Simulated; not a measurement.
# G0W0 on several functionals: Ta3N5 (Cmcm)

How much of the starting functional survives in the G0W0 gap of Ta3N5 (Cmcm)?

Main program and level: unnamed code; G0W0 on several functionals, plane waves, PAW.

Report form: the programs' logs are mostly left out.

In doubt: masses and optical values from hybrid runs of this build are listed as unsure (step 4), which bears on the screening that GW takes from such a start.

## (1) The starting structure

Symmetry: Cmcm, No. 63, orthorhombic system. The conventional cell has a = 3.886 Å, b = 10.212 Å, c = 10.262 Å, α = 90.00°, β = 90.00°, γ = 90.00°. Nearest to Ta lie 6 N at 2.04 to 2.14 Å. Ta has 6 N at 1.96 to 2.24 Å nearest. Nearest to N lie 4 Ta at 2.06 to 2.22 Å. Nearest to N lie 3 Ta at 1.96 to 2.04 Å. Nearest to N lie 4 Ta at 2.03 to 2.24 Å. Farther neighbours and most contacts between anions are not listed.

As a file:

```
Ta N
1.0
     1.94310   -5.10590    0.00000
     1.94310    5.10590    0.00000
     0.00000    0.00000   10.26240
Ta N
6 10
Cartesian
  1.9431 -3.0932 2.5656
  1.9431 3.0932 7.6968
  1.9431 -3.7319 5.7373
  1.9431 3.7319 0.6061
  1.9431 3.7319 4.5251
  1.9431 -3.7319 9.6563
  1.9431 2.6879 2.5656
  1.9431 -2.6879 7.6968
  1.9431 -4.6258 1.2263
  1.9431 4.6258 6.3575
  1.9431 4.6258 9.0361
  1.9431 -4.6258 3.9049
  1.9431 -1.9543 0.7572
  1.9431 1.9543 5.8884
  1.9431 1.9543 9.5052
  1.9431 -1.9543 4.3740
```

The cell and positions come from the Crystallography Open Database and are kept as given unless a step says otherwise. Spin-orbit coupling is left out unless a step names it. The default PAW set here is soft_2. Its files were made with PBE.

## (2) G0W0 on PBE

G0W0 replaces the xc potential by the self-energy, built once from these orbitals. Only a window of levels is corrected, while the sums run over the empty bands that the input names.

This step: G0W0 on PBE, plane waves, PAW.

File input.yaml:

```yaml
crystal:
  lattice:
    - [1.9431, -5.1059, 0.0]
    - [1.9431, 5.1059, 0.0]
    - [0.0, 0.0, 10.2624]
  atoms:
    - { symbol: Ta, position: [0.8029, 0.1971, 0.25] }
    - { symbol: Ta, position: [0.1971, 0.8029, 0.75] }
    - { symbol: Ta, position: [0.86545, 0.13455, 0.55906] }
    - { symbol: Ta, position: [0.13455, 0.86545, 0.05906] }
    - { symbol: Ta, position: [0.13455, 0.86545, 0.44094] }
    - { symbol: Ta, position: [0.86545, 0.13455, 0.94094] }
    - { symbol: "N", position: [0.23678, 0.76322, 0.25] }
    - { symbol: "N", position: [0.76322, 0.23678, 0.75] }
    - { symbol: "N", position: [0.95299, 0.04701, 0.11949] }
    - { symbol: "N", position: [0.04701, 0.95299, 0.61949] }
    - { symbol: "N", position: [0.04701, 0.95299, 0.88051] }
    - { symbol: "N", position: [0.95299, 0.04701, 0.38051] }
    - { symbol: "N", position: [0.69138, 0.30862, 0.07378] }
    - { symbol: "N", position: [0.30862, 0.69138, 0.57378] }
    - { symbol: "N", position: [0.30862, 0.69138, 0.92622] }
    - { symbol: "N", position: [0.69138, 0.30862, 0.42622] }
kpoints:
  mp_grid: { grid: [4, 4, 2] }
hamiltonian:
  xc: pbe
scf:
  occupations: { method: fixed }
gw:
  n_empty_bands: 849
  ecut_chi: 150.0
  qp_bands: [v4, c4]
  qp_kpoints: band_edges
  screening: { model: contour_deformation }
```

Launch:

```sh
$ dft run input.yaml --threads 3 --pin off --max-ram 64512MiB --backend cuda --events-out ev --progress --plain --runs-dir out --devices 1 --max-vram 24GiB  # rebuilt from the run's record
```

It took 75 s on 1 × NVIDIA H100 80GB HBM3 (shared by 3 runs) with 3 threads of AMD EPYC 7R13 (Zen 3), shared host; peak memory 3.7 GiB.

This step gave:

| Item | Value |
| --- | --- |
| bands summed | 913 |
| RPA ε∞ on this mesh (eigenvalues) | 10.29, 10.30, 12.79 |
| plane waves in the screening matrix | 853 |
| q-points in the mesh | 32 |
| G0W0 gap on the mesh | 1.763 eV |
| k of the valence top | 0, 0, 0 |
| k of the conduction bottom | -0.5, -0.5, 0 |
| starting gap on the mesh | 1.262 eV |
| Z at the valence top | 0.7492 |
| Z at the conduction bottom | 0.7786 |
| least direct G0W0 gap on the computed points | 1.992 eV |

The gap on the mesh goes from 1.26 eV to 1.76 eV, a correction of +0.50 eV. Between the two edge states, bare exchange in place of the xc potential would open the gap by 7.62 eV, and correlation takes back 7.11 eV.

## (3) G0W0 on r2SCAN

The same correction from a different start measures what one shot leaves open.

This step: G0W0 on r2SCAN, plane waves, PAW.

input.yaml: that of step 2 with these lines changed.

```diff
@@ -25,3 +25,3 @@
 hamiltonian:
-  xc: pbe
+  xc: r2scan
 scf:
```

Elapsed: 63 s, on 1 × NVIDIA H100 80GB HBM3 (shared by 3 runs) with 3 threads; peak memory 4.3 GiB; 2 min of CPU time.

Numbers from this step:

```
bands summed                                 : 913
RPA ε∞ on this mesh (eigenvalues)            : 8.956, 9.037, 10.41
plane waves in the screening matrix          : 853
q-points in the mesh                         : 32
G0W0 gap on the mesh                         : 1.917 eV
k of the valence top                         : 0, 0, 0
k of the conduction bottom                   : -0.5, -0.5, 0
starting gap on the mesh                     : 1.593 eV
Z at the valence top                         : 0.7614
Z at the conduction bottom                   : 0.7878
least direct G0W0 gap on the computed points : 2.145 eV
```

Against the run with 4×4×2 mesh, 849 empty bands, screening to 150 eV on PBE, the gap moves by +0.15 eV, while the start moved by +0.33 eV.

## (4) G0W0 on HSE06

This step: G0W0 on HSE06, plane waves, PAW.

input.yaml: that of step 3 with these lines changed.

```diff
@@ -25,3 +25,3 @@
 hamiltonian:
-  xc: r2scan
+  xc: hse06
 scf:
```

Elapsed: 3.2 min, on 1 × NVIDIA H100 80GB HBM3 (shared by 3 runs) with 3 threads; peak memory 4.3 GiB.

This step gave:

```yaml
bands_summed: 913
rpa_eps_infinity_on_this_mesh_eigenvalues: 7.377, 7.508, 8.045
plane_waves_in_the_screening_matrix: 853
g0w0_gap_on_the_mesh: 2.136 eV
k_of_the_valence_top: 0, 0, 0
k_of_the_conduction_bottom: -0.5, -0.5, 0
starting_gap_on_the_mesh: 2.229 eV
least_direct_g0w0_gap_on_the_computed_points: 2.369 eV
```

Against the run with 4×4×2 mesh, 849 empty bands, screening to 150 eV on r2SCAN, the gap moves by +0.22 eV, while the start moved by +0.64 eV.

## (5) The starts together

All on the 4×4×2 mesh with 849 empty bands and screening to 150 eV. Times are wall times on 1 × NVIDIA H100 80GB HBM3 (shared by 3 runs) with 3 threads of AMD EPYC 7R13 (Zen 3), shared host, good to a factor of about two.

```csv
start,starting gap (eV),shift (eV),G0W0 gap (eV),RPA ε∞ (harmonic mean),"Z (valence, conduction)",time
PBE,1.26,+0.50,1.76,11.01,"0.75, 0.78",75 s
r2SCAN,1.59,+0.32,1.92,9.42,"0.76, 0.79",63 s
HSE06,2.23,−0.09,2.14,7.63,"0.78, 0.81",3.2 min
```

How the two edges are built up, in eV (the quasiparticle level is the starting level plus Σx plus Σc less Vxc):

```csv
run,edge,start,Σx,Σc,Vxc,Z,QP
PBE,valence top,11.95,-21.41,2.42,-18.80,0.75,11.75
PBE,conduction bottom,13.21,-12.99,-4.69,-17.99,0.78,13.51
r2SCAN,valence top,11.71,-21.50,2.43,-19.06,0.76,11.70
r2SCAN,conduction bottom,13.31,-13.01,-4.72,-18.04,0.79,13.62
HSE06,valence top,11.35,-21.55,2.35,-19.38,0.78,11.54
HSE06,conduction bottom,13.58,-12.57,-4.61,-17.27,0.81,13.67
```

For a hybrid start, Vxc holds its share of exact exchange.

## (6) What came out

| Quantity | Value |
| --- | --- |
| G0W0@PBE | 1.76 eV (start 1.26 eV) |
| G0W0@r2SCAN | 1.92 eV (start 1.59 eV) |
| G0W0@HSE06 | 2.14 eV (start 2.23 eV) |
| known limits | not at the basis limit; no spin-orbit coupling |

What this shows: The starting gaps span 0.97 eV and the G0W0 gaps 0.37 eV. Between PBE and HSE06, 0.37 eV of the 0.97 eV survives, 39 %. HSE06 screens less than PBE (ε∞ 7.63 against 11.01). Of the 0.37 eV by which its G0W0 gap is higher, the correlation part gives +0.15 eV, and exchange with the one-particle terms, which follow the orbitals, +0.22 eV. On HSE06 the correction is negative: that start lies above its own G0W0 value. The smallest correction, −0.09 eV, is on HSE06, the start nearest to reproducing itself. Bands and cutoff are finite, so the gap is not at the basis limit. The miss can reach some tenths of an eV and take either sign; the mesh is an error of its own. The many-body steps are scalar-relativistic: spin-orbit coupling is not in them.

[Paths, hosts, dates, memory and timing lines, banners, echoed tables and standing remarks are left out of the program output.]

[Logs are printed without paths, hosts, clocks, repeated set-up lines and the standing remarks that a program may print on its own settings, such as how far it seeks lower states.]

[Runs of the session that timed out or met a known fault of the program may be left out.]

[Cells called generated may have been cut or substituted from an entry of the Crystallography Open Database or the Materials Project.]

[Hosts, paths, dates, database ids (printed as entryN), source tags and the programs' standing remarks are cut or masked in the printed files.]
